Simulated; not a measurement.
# Charge state −1 of Cs_Zn in ZnS (F-43m)

One charge state (−1) of a substitutional impurity in ZnS (F-43m), run in a cell of 54 host atoms with 1 Zn taken out and 1 Cs put in.

Program: an electronic-structure code. Level of theory: plane-wave PAW DFT, r2SCAN; relaxation and single points of a defect supercell at fixed charge in a uniform background. Results are calculated unless marked as measured.

### Step 1. Set-up

The cell holds 54 atoms: 26 Zn, 27 S and 1 Cs. Its edges and angles: a = 11.435 Å, b = 11.435 Å, c = 11.435 Å, α = 60.0°, β = 60.0°, γ = 60.0°. It derives from ZnS (space group F-43m). Nearest the centre at fractional (0.667, 0.333, 0.667): Cs47 at 0.00 Å, S22 at 2.33 Å, S40 at 2.33 Å, S24 at 2.33 Å, S28 at 2.33 Å, Zn43 at 3.81 Å, Zn35 at 3.81 Å, Zn11 at 3.81 Å. The cell carries charge −1.

Screening for the image-charge correction: ε∞ = 6.09, ε0 = 9.21, computed on the host (DFPT, PBEsol, on the r2SCAN cell), and a cell off the functional's own equilibrium shifts the ionic part.

The cell's shortest repeat is 11.4 Å.

### Step 2. Geometry, r2SCAN

Random displacements of about 0.05 Å break the site symmetry at the start, so that the relaxation can reach a distorted minimum if there is one. Forces are taken at one point at (¼, ¼, ¼). The cell holds 1 electron more than the neutral one, with a uniform background that keeps it neutral on the whole.

Contents of qm1.relax/input.yaml:

```yaml
crystal:
  lattice:
    - [0.0, 8.08548368, 8.08548368]
    - [8.08548368, 0.0, 8.08548368]
    - [8.08548368, 8.08548368, 0.0]
  atoms:
    - { symbol: Zn, position: [0.0, 0.0, 0.0] }
    - { symbol: S, position: [0.25, 0.25, 0.25] }
    - { symbol: Zn, position: [0.0, 0.0, 0.33333333] }
    - { symbol: S, position: [0.25, 0.25, 0.58333333] }
    - { symbol: Zn, position: [0.0, 0.0, 0.66666667] }
    - { symbol: S, position: [0.25, 0.25, 0.91666667] }
    - { symbol: Zn, position: [0.0, 0.33333333, 0.0] }
    - { symbol: S, position: [0.25, 0.58333333, 0.25] }
    - { symbol: Zn, position: [0.0, 0.33333333, 0.33333333] }
    - { symbol: S, position: [0.25, 0.58333333, 0.58333333] }
    - { symbol: Zn, position: [0.0, 0.33333333, 0.66666667] }
    - { symbol: S, position: [0.25, 0.58333333, 0.91666667] }
    - { symbol: Zn, position: [0.0, 0.66666667, 0.0] }
    - { symbol: S, position: [0.25, 0.91666667, 0.25] }
    - { symbol: Zn, position: [0.0, 0.66666667, 0.33333333] }
    - { symbol: S, position: [0.25, 0.91666667, 0.58333333] }
    - { symbol: Zn, position: [0.0, 0.66666667, 0.66666667] }
    - { symbol: S, position: [0.25, 0.91666667, 0.91666667] }
    - { symbol: Zn, position: [0.33333333, 0.0, 0.0] }
    - { symbol: S, position: [0.58333333, 0.25, 0.25] }
    - { symbol: Zn, position: [0.33333333, 0.0, 0.33333333] }
    - { symbol: S, position: [0.58333333, 0.25, 0.58333333] }
    - { symbol: Zn, position: [0.33333333, 0.0, 0.66666667] }
    - { symbol: S, position: [0.58333333, 0.25, 0.91666667] }
    - { symbol: Zn, position: [0.33333333, 0.33333333, 0.0] }
    - { symbol: S, position: [0.58333333, 0.58333333, 0.25] }
    - { symbol: Zn, position: [0.33333333, 0.33333333, 0.33333333] }
    - { symbol: S, position: [0.58333333, 0.58333333, 0.58333333] }
    - { symbol: Zn, position: [0.33333333, 0.33333333, 0.66666667] }
    - { symbol: S, position: [0.58333333, 0.58333333, 0.91666667] }
    - { symbol: Zn, position: [0.33333333, 0.66666667, 0.0] }
    - { symbol: S, position: [0.58333333, 0.91666667, 0.25] }
    - { symbol: Zn, position: [0.33333333, 0.66666667, 0.33333333] }
    - { symbol: S, position: [0.58333333, 0.91666667, 0.58333333] }
    - { symbol: Zn, position: [0.33333333, 0.66666667, 0.66666667] }
    - { symbol: S, position: [0.58333333, 0.91666667, 0.91666667] }
    - { symbol: Zn, position: [0.66666667, 0.0, 0.0] }
    - { symbol: S, position: [0.91666667, 0.25, 0.25] }
    - { symbol: Zn, position: [0.66666667, 0.0, 0.33333333] }
    - { symbol: S, position: [0.91666667, 0.25, 0.58333333] }
    - { symbol: Zn, position: [0.66666667, 0.0, 0.66666667] }
    - { symbol: S, position: [0.91666667, 0.25, 0.91666667] }
    - { symbol: Zn, position: [0.66666667, 0.33333333, 0.0] }
    - { symbol: S, position: [0.91666667, 0.58333333, 0.25] }
    - { symbol: Zn, position: [0.66666667, 0.33333333, 0.33333333] }
    - { symbol: S, position: [0.91666667, 0.58333333, 0.58333333] }
    - { symbol: Cs, position: [0.66666667, 0.33333333, 0.66666667] }
    - { symbol: S, position: [0.91666667, 0.58333333, 0.91666667] }
    - { symbol: Zn, position: [0.66666667, 0.66666667, 0.0] }
    - { symbol: S, position: [0.91666667, 0.91666667, 0.25] }
    - { symbol: Zn, position: [0.66666667, 0.66666667, 0.33333333] }
    - { symbol: S, position: [0.91666667, 0.91666667, 0.58333333] }
    - { symbol: Zn, position: [0.66666667, 0.66666667, 0.66666667] }
    - { symbol: S, position: [0.91666667, 0.91666667, 0.91666667] }
  host:
    repeats: [3, 3, 3]
    atoms:
      - { symbol: Zn, position: [0.0, 0.0, 0.0] }
      - { symbol: S, position: [0.75, 0.75, 0.75] }
total_charge: -1
basis:
  ecutwfc: 500
  xc_grid: 2
hamiltonian:
  xc: r2scan
  pseudopotentials: { kind: paw, paw: { folder: soft_1 } }
kpoints:
  mp_grid: { grid: [1, 1, 1], shift: [0.25, 0.25, 0.25] }
scf:
  occupations: { method: fixed }
  max_iter: 80
output:
  forces: true
  charged_corrections:
    epsilon: 6.09
    static_epsilon: 9.21
    defect_position: [0.666667, 0.333333, 0.666667]
relax:
  f_tol: 0.02
  max_steps: 80
  random_displacement: { amplitude: 0.05, seed: 6598 }
checkpoint:
  write: "../qm1.relax.run"
  compress: false
  write_wavefunctions: true
  write_every: 100000
```

Launch:

```sh
$ dft run input.yaml --threads 4 --pin off --max-ram 15073MiB --backend cpu --events-out ev --progress --plain --runs-dir out
```

Numbers of over 12 decimals in the logs are rounded to 6 here.

The log of the run:

```text
[... repeated set-up lines and file paths are left out, and long positions are rounded to six places ...]
Engine: dft, aarch64-unknown-linux-gnu
Pseudopotentials: kind: paw
Pseudopotential: Zn, paw, valence charge 12, recommended cutoff 500 eV (meta_gga), soft_1/Zn.paw
Pseudopotential: S, paw, valence charge 6, recommended cutoff 500 eV (meta_gga), soft_1/S.paw
Pseudopotential: Cs, paw, valence charge 9, recommended cutoff 500 eV (meta_gga), soft_1/Cs.paw
Functional definition: r2SCAN
  parameter k0 = 0.174
  parameter k1 = 0.065
  parameter a1 = 4.9479
  exchange = r2scan_x(k0 = k0, k1 = k1, a1 = a1)
  correlation = r2scan_c
Crystal: 54 atoms, lattice volume = 1057.178 Å³
Basis set: ecut = 500 eV, 26813 PW (Γ), exchange–correlation on 180×180×180 points (8 copies of the dense FFT grid, shifted against one another)
Bands: 296, of which v1, the nominal top of the filled ones, is band 242 counted from 1 (241 counted from 0)
Symmetry: 1 space group operations
k-points: 1
Non-local potential: Zn, projectors of the file, l = 0: 2, l = 1: 2, l = 2: 3, l = 3: 1
Non-local potential: S, projectors of the file, l = 0: 2, l = 1: 2, l = 2: 1
Non-local potential: Cs, projectors of the file, l = 0: 3, l = 1: 2, l = 2: 2, l = 3: 2
PAW form: soft (Blöchl's): semilocal exchange-correlation on the pseudo side does not see the compensation charge
PAW frozen core: Zn, regenerated for the run's functional (the file was generated under x = pbe(κ = 0.804, μ = 0.219515), c = pbe(β = 0.066725))
PAW frozen core: S, regenerated for the run's functional (the file was generated under x = pbe(κ = 0.804, μ = 0.219515), c = pbe(β = 0.066725))
PAW frozen core: Cs, regenerated for the run's functional (the file was generated under x = pbe(κ = 0.804, μ = 0.219515), c = pbe(β = 0.066725))
PAW one-centre angular grid: Zn, 590 points (default); XC on 160 Gauss nodes
PAW one-centre angular grid: S, 302 points (default); XC on 160 Gauss nodes
PAW one-centre angular grid: Cs, 302 points (default); XC on 160 Gauss nodes
Initial density: superposition of atomic densities (chi_scale 0.1, normalization cell, long waves kept (reshape's long-wave potential 0.07 eV rms))
Initial wavefunctions: pseudopotential atomic-orbital guess
Functional: x = r2scan, c = r2scan; τ floored in thin density (d = 2e-4 eV/Å³)
SCF iter   1: F=—  HF=-116646.895260 eV  |F-HF|=—  |Δ(HF+E_count)|=         —  Δρ=4.66e-2  dr2=2.81e1  dr2_τ=7.23e-1  ethr=3.10e-3  ⟨swp⟩=7.0  Hψ=1086  notcnv=0  defer=49
preconditioner: auto → Resta (q_TF=auto, 2.395 Å⁻¹)  ε∞=5.6  [insulator: Δε(μ)=3.080 eV  Ē_g=11.713 eV  n_scr=258 (ndim 8)  ℏωp=25.1 eV  f_vac=0.000  ε∞_Penn≈5.6]
SCF iter   2: F=—  HF=-116643.286987 eV  |F-HF|=—  |Δ(HF+E_count)|=    3.61e0  Δρ=1.99e-2  dr2=7.00e0  dr2_τ=5.72e-2  ethr=3.10e-3  ⟨swp⟩=3.0  Hψ=546  notcnv=0  defer=51
SCF iter   3: F=—  HF=-116643.055811 eV  |F-HF|=—  |Δ(HF+E_count)|=   2.31e-1  Δρ=1.46e-2  dr2=1.42e0  dr2_τ=1.87e-2  ethr=1.45e-3  ⟨swp⟩=4.0  Hψ=807  notcnv=0  defer=51
SCF iter   4: F=—  HF=-116642.586971 eV  |F-HF|=—  |Δ(HF+E_count)|=   4.69e-1  Δρ=3.85e-3  dr2=1.94e-1  dr2_τ=2.24e-3  ethr=2.94e-4  ⟨swp⟩=2.0  Hψ=536  notcnv=0  defer=52
SCF iter   5: F=—  HF=-116642.593475 eV  |F-HF|=—  |Δ(HF+E_count)|=   6.50e-3  Δρ=8.65e-4  dr2=1.64e-2  dr2_τ=2.44e-4  ethr=4.00e-5  ⟨swp⟩=3.0  Hψ=497  notcnv=0  defer=52
SCF iter   6: F=—  HF=-116642.593615 eV  |F-HF|=—  |Δ(HF+E_count)|=   1.40e-4  Δρ=4.87e-4  dr2=2.65e-3  dr2_τ=8.04e-5  ethr=3.38e-6  ⟨swp⟩=3.0  Hψ=496  notcnv=0  defer=52
SCF iter   7: F=—  HF=-116642.594119 eV  |F-HF|=—  |Δ(HF+E_count)|=   5.04e-4  Δρ=3.24e-4  dr2=8.08e-4  dr2_τ=8.35e-6  ethr=5.48e-7  ⟨swp⟩=2.0  Hψ=513  notcnv=0  defer=52
SCF iter   8: F=—  HF=-116642.593861 eV  |F-HF|=—  |Δ(HF+E_count)|=   2.58e-4  Δρ=8.73e-5  dr2=8.53e-5  dr2_τ=1.36e-6  ethr=1.67e-7  ⟨swp⟩=2.0  Hψ=465  notcnv=0  defer=52
SCF iter   9: F=-116642.593872 eV  HF=-116642.593871 eV  |F-HF|=6.78e-7  |Δ(HF+E_count)|=   9.78e-6  Δρ=1.95e-5  dr2=5.15e-6  dr2_τ=3.63e-7  ethr=2.07e-9  ⟨swp⟩=3.0  Hψ=1249  notcnv=0
SCF 1 converged in 9 iterations: F = -116642.593872 eV  dr2 = 5.15e-6
  greatest PAW one-centre occupation: 0.984 electrons in one spin orbital (limit 2), on the Zn atom at site 6 (counted from 0), in its partial waves of l = 2
relax step   1: F+E_penalty+E_count = -116642.59387172 eV  Δ(F+E_penalty+E_count) = +0.000e0 eV  max|allowed force component| = 5.436e0 eV/Å  Δτ_max = 0.0000 Å  (9 SCF iters, dr2 threshold 1.00e-5 eV, accepted)
[... the SCF cycles and remarks between the steps are left out from here to the last step ...]
relax step   2: F+E_penalty+E_count = -116647.29007381 eV  Δ(F+E_penalty+E_count) = -4.696e0 eV  max|allowed force component| = 2.920e0 eV/Å  Δτ_max = 0.1949 Å  (6 SCF iters, dr2 threshold 1.00e-4 eV, accepted)
relax step   3: F+E_penalty+E_count = -116649.91438677 eV  Δ(F+E_penalty+E_count) = -2.624e0 eV  max|allowed force component| = 1.191e0 eV/Å  Δτ_max = 0.1979 Å  (6 SCF iters, dr2 threshold 1.00e-4 eV, accepted)
relax step   4: F+E_penalty+E_count = -116650.75227424 eV  Δ(F+E_penalty+E_count) = -8.379e-1 eV  max|allowed force component| = 2.488e-1 eV/Å  Δτ_max = 0.1885 Å  (6 SCF iters, dr2 threshold 1.00e-4 eV, accepted)
relax step   5: F+E_penalty+E_count = -116650.79329354 eV  Δ(F+E_penalty+E_count) = -4.102e-2 eV  max|allowed force component| = 1.524e-1 eV/Å  Δτ_max = 0.1097 Å  (7 SCF iters, dr2 threshold 3.87e-6 eV, accepted)
relax step   6: F+E_penalty+E_count = -116650.80873241 eV  Δ(F+E_penalty+E_count) = -1.544e-2 eV  max|allowed force component| = 1.340e-1 eV/Å  Δτ_max = 0.0971 Å  (7 SCF iters, dr2 threshold 1.45e-6 eV, accepted)
relax step   7: F+E_penalty+E_count = -116650.83673588 eV  Δ(F+E_penalty+E_count) = -2.800e-2 eV  max|allowed force component| = 1.068e-1 eV/Å  Δτ_max = 0.1941 Å  (7 SCF iters, dr2 threshold 6.73e-6 eV, accepted)
relax step   8: F+E_penalty+E_count = -116650.85786907 eV  Δ(F+E_penalty+E_count) = -2.113e-2 eV  max|allowed force component| = 1.373e-1 eV/Å  Δτ_max = 0.1948 Å  (7 SCF iters, dr2 threshold 7.24e-6 eV, accepted)
relax step   9: F+E_penalty+E_count = -116650.86961124 eV  Δ(F+E_penalty+E_count) = -1.174e-2 eV  max|allowed force component| = 6.472e-2 eV/Å  Δτ_max = 0.0940 Å  (7 SCF iters, dr2 threshold 1.20e-5 eV, accepted)
relax step  10: F+E_penalty+E_count = -116650.87160929 eV  Δ(F+E_penalty+E_count) = -1.998e-3 eV  max|allowed force component| = 1.516e-2 eV/Å  Δτ_max = 0.0214 Å  (6 SCF iters, dr2 threshold 9.31e-7 eV, accepted)
iter 1 solved again at ethr=1.02e-10 eV; its pass at ethr=3.10e-3 eV (dr2=4.96e-7 eV) is discarded
SCF iter   1: F=—  HF=-116650.871609 eV  |F-HF|=—  |Δ(HF+E_count)|=         —  Δρ=6.34e-6  dr2=4.95e-7  dr2_τ=1.21e-8  ethr=1.02e-10  ⟨swp⟩=1.0  Hψ=749  notcnv=0  defer=45
SCF iter   2: F=—  HF=-116650.871609 eV  |F-HF|=—  |Δ(HF+E_count)|=   1.16e-7  Δρ=3.88e-6  dr2=2.43e-7  dr2_τ=2.66e-9  ethr=1.02e-10  ⟨swp⟩=1.0  Hψ=251  notcnv=0  defer=45
SCF iter   3: F=-116650.871609 eV  HF=-116650.871609 eV  |F-HF|=1.03e-7  |Δ(HF+E_count)|=   1.18e-7  Δρ=3.41e-6  dr2=7.98e-8  dr2_τ=8.76e-10  ethr=2.07e-11  ⟨swp⟩=3.0  Hψ=1044  notcnv=0
SCF 11 converged in 3 iterations: F = -116650.871609 eV  dr2 = 7.98e-8
relax step  11: F+E_penalty+E_count = -116650.87160933 eV  Δ(F+E_penalty+E_count) = -3.216e-8 eV  max|allowed force component| = 1.510e-2 eV/Å  Δτ_max = 0.0000 Å  (3 SCF iters, accepted)
NSCF: frozen V_eff on 1 k-points
the band table was solved once a step of the walk had ended and its energy, with any forces and stress, was formed, with the checks that follow a solve (1435 applications of the Hamiltonian). They found nothing against the state; [...]
iter 1 solved again at ethr=1.65e-11 eV; its pass at ethr=3.10e-3 eV (dr2=7.99e-8 eV) is discarded
SCF iter   1: F=—  HF=-116650.871609 eV  |F-HF|=—  |Δ(HF+E_count)|=         —  Δρ=3.41e-6  dr2=7.98e-8  dr2_τ=8.75e-10  ethr=1.65e-11  ⟨swp⟩=1.0  Hψ=824  notcnv=0
SCF iter   2: F=-116650.871609 eV  HF=-116650.871609 eV  |F-HF|=1.22e-8  |Δ(HF+E_count)|=   2.59e-8  Δρ=1.27e-6  dr2=1.97e-8  dr2_τ=3.85e-10  ethr=1.65e-11  ⟨swp⟩=5.0  Hψ=1053  notcnv=0
SCF 12 converged in 2 iterations: F = -116650.871609 eV  dr2 = 1.97e-8
NSCF: frozen V_eff on 1 k-points
the band table was solved once a step of the walk had ended and its energy, with any forces and stress, was formed, with the checks that follow a solve (904 applications of the Hamiltonian). They found nothing against the state; [...]
SCF converged after 2 iterations
Free energy (F): -116650.871609 eV
Harris-Foulkes:  -116650.871609 eV  (|F-HF|=1.22e-8)
Internal energy: -116650.871609 eV  (E = F + TS)
E sigma→0 (E₀):  -116650.871609 eV
Fermi energy:    6.479943 eV
--- Per-component energies (eV) ---
  E_band       = 33.679942
  E_kinetic    = 6845.299949
  E_local      = -59735.228158  (includes V_loc(G=0)·N_el)
  E_nonlocal   = 22441.927149
  E_hartree    = 22920.559482
  E_xc         = -4277.052084
  E_vxc        = -3922.191473  (∫ρ·V_xc dr)
  E_paw        = -71573.899650  (= ΣΔE_a)
  E_vpaw       = -11626.602481  (= ΣTr[D̂ρ^β])
  E_aug_tail   = 0.001832  (compensation charges beyond the density's cutoff)
  E_vtau       = 189.349010  (kinetic-family band-sum trace: ∫τ·v_τ [+ j·A + Jᵃ·Aᵃ] dr)
  E_ewald      = -33264.818271
  E_core_change = -7.661860  (= ΣΔE_core)
  E_smearing   = -0.000000  (= −TS)
  E_closure    = 0.000000  (closes the sum)
  E_deformation_potential = -12.283164  (in the stress; not in F)
  Σ components = -116650.871609   (vs F -116650.871609, Δ=0.00e0)
--- Forces (eV/Å), atoms counted from 1 ---
  atom   1  Zn     0.00894815    -0.00707068     0.00154241
  atom   2  S      0.00464178     0.00261248     0.00340305
  [... 8 atoms left out ...]
  atom  11  Zn     0.00246036    -0.00436535     0.00215498
  [... 10 atoms left out ...]
  atom  22  S     -0.00566285    -0.00646871    -0.00197609
  [... 1 atom left out ...]
  atom  24  S     -0.00833481    -0.00255842    -0.00566186
  atom  25  Zn     0.00649215     0.00341912     0.00440196
  [... 2 atoms left out ...]
  atom  28  S      0.00231599    -0.00276086     0.00146472
  [... 6 atoms left out ...]
  atom  35  Zn     0.00323923    -0.00262690     0.00107098
  [... 4 atoms left out ...]
  atom  40  S     -0.00174150     0.00127934     0.00400871
  [... 2 atoms left out ...]
  atom  43  Zn     0.00573294    -0.00404534     0.01509307
  [... 3 atoms left out ...]
  atom  47  Cs    -0.00361879    -0.00186974     0.00071613
  [... 5 atoms left out ...]
  atom  53  Zn     0.00132444     0.00869780    -0.00298616
  [... 1 atom left out ...]
  max |Σ_I F_I| component: 8.77e-4 eV/Å
--- Charged-cell corrections in eV (Makov–Payne, q = -1.000 e, ε = 9.210) ---
  F (periodic)     = -116650.871609  (uncorrected; the corrections below are reported, never added to it)
  E_corr1          = +0.221642  (monopole, q²α_M/2εL)
  F Makov-Payne    = -116650.649967  (F + E_corr1; no measured alignment; for a localised charge, not one spread in a band: unchecked)
  no potential alignment in this run, which stands beside a crystal: run the host's input off dft write-host-input, and read the two finished runs by dft place-levels (neither reads a slab, a wire or a sheet, whose cell leaves a vacuum)
--- Band table (eV) ---
  k-point 0: bands = ["-14.2296", "-7.9184", "-7.5395", "-7.3513", [... 288 left out ...] "13.0485", "13.0498", "13.1279", "13.1289"]
--- Relaxed structure (11 steps of the walk, 11 accepted, 0 SCFs on fresh bases) ---
  F+E_penalty+E_count = -116650.87160933 eV   max|allowed force component| = 1.510e-2 eV/Å
  atoms:
    - { symbol: Zn, position: [-0.001913, -0.001984, -0.001517] }
    - { symbol: S, position: [0.246347, 0.251556, 0.247563] }
    [... 8 atoms left out ...]
    - { symbol: Zn, position: [0.014697, 0.329659, 0.663468] }
    [... 10 atoms left out ...]
    - { symbol: S, position: [0.582084, 0.248918, 0.583031] }
    [... 1 atom left out ...]
    - { symbol: S, position: [0.554313, 0.221216, 0.998624] }
    - { symbol: Zn, position: [0.326392, 0.331918, 0.001785] }
    [... 2 atoms left out ...]
    - { symbol: S, position: [0.555381, 0.662001, 0.555760] }
    [... 6 atoms left out ...]
    - { symbol: Zn, position: [0.326707, 0.668013, 0.665463] }
    [... 4 atoms left out ...]
    - { symbol: S, position: [0.994657, 0.222244, 0.555986] }
    [... 2 atoms left out ...]
    - { symbol: Zn, position: [0.662905, 0.329476, 0.016046] }
    [... 3 atoms left out ...]
    - { symbol: Cs, position: [0.689908, 0.357214, 0.693555] }
    [... 5 atoms left out ...]
    - { symbol: Zn, position: [0.662985, 0.681650, 0.663324] }
    [... 1 atom left out ...]
```

The job ended after 5.7 min (4 threads of Arm Neoverse V1, shared host; peak memory 2.9 GiB; 22 min of CPU time).

The steps of the relaxation:

```tsv
step	energy less that of the first step (eV)	largest force component (eV/Å)
1	0.0000	5.4358
2	-4.6962	2.9196
3	-7.3205	1.1914
4	-8.1584	0.2488
5	-8.1994	0.1524
6	-8.2149	0.1340
7	-8.2429	0.1068
8	-8.2640	0.1373
9	-8.2757	0.0647
10	-8.2777	0.0152
11	-8.2777	0.0151
```

The atoms that moved most (Å, from the sites as typed, ahead of the random displacement, the mean shift of all atoms taken out):

```tsv
atom	dx	dy	dz	length
S24	0.427	0.426	-0.465	0.761
S28	0.410	-0.451	0.412	0.736
S40	-0.449	0.407	0.408	0.731
Cs47	0.407	0.403	0.383	0.689
Zn43	0.095	0.097	-0.060	0.148
Zn53	0.091	-0.059	0.093	0.143
Zn11	-0.059	0.091	0.091	0.142
S20	0.079	0.079	-0.019	0.113
```

The largest force component ends at 0.0151 eV/Å, within the tolerance of 0.02 eV/Å. The energy fell by 8.28 eV, counted from the randomly displaced start.

Neighbours of Cs47 at the end:

```tsv
atom	distance (Å)
S28	2.927
S40	2.927
S24	2.927
S22	3.050
Zn43	3.403
Zn53	3.414
Zn11	3.416
S30	3.832
S42	3.835
S46	3.850
```

[end of part 1 of 2]

[Logs are printed without paths, hosts, clocks, repeated set-up lines and the standing remarks that a program may print on its own settings, such as how far it seeks lower states.]

[Hosts, paths, dates, database ids (printed as entryN), source tags and the programs' standing remarks are cut or masked in the printed files.]

[A defect's name tells the site on which it was built; relaxed atoms can leave that site.]

[For some hosts the program warned that the k-mesh of the response run may be too coarse for force constants and the static dielectric constant; such warnings are not shown here.]
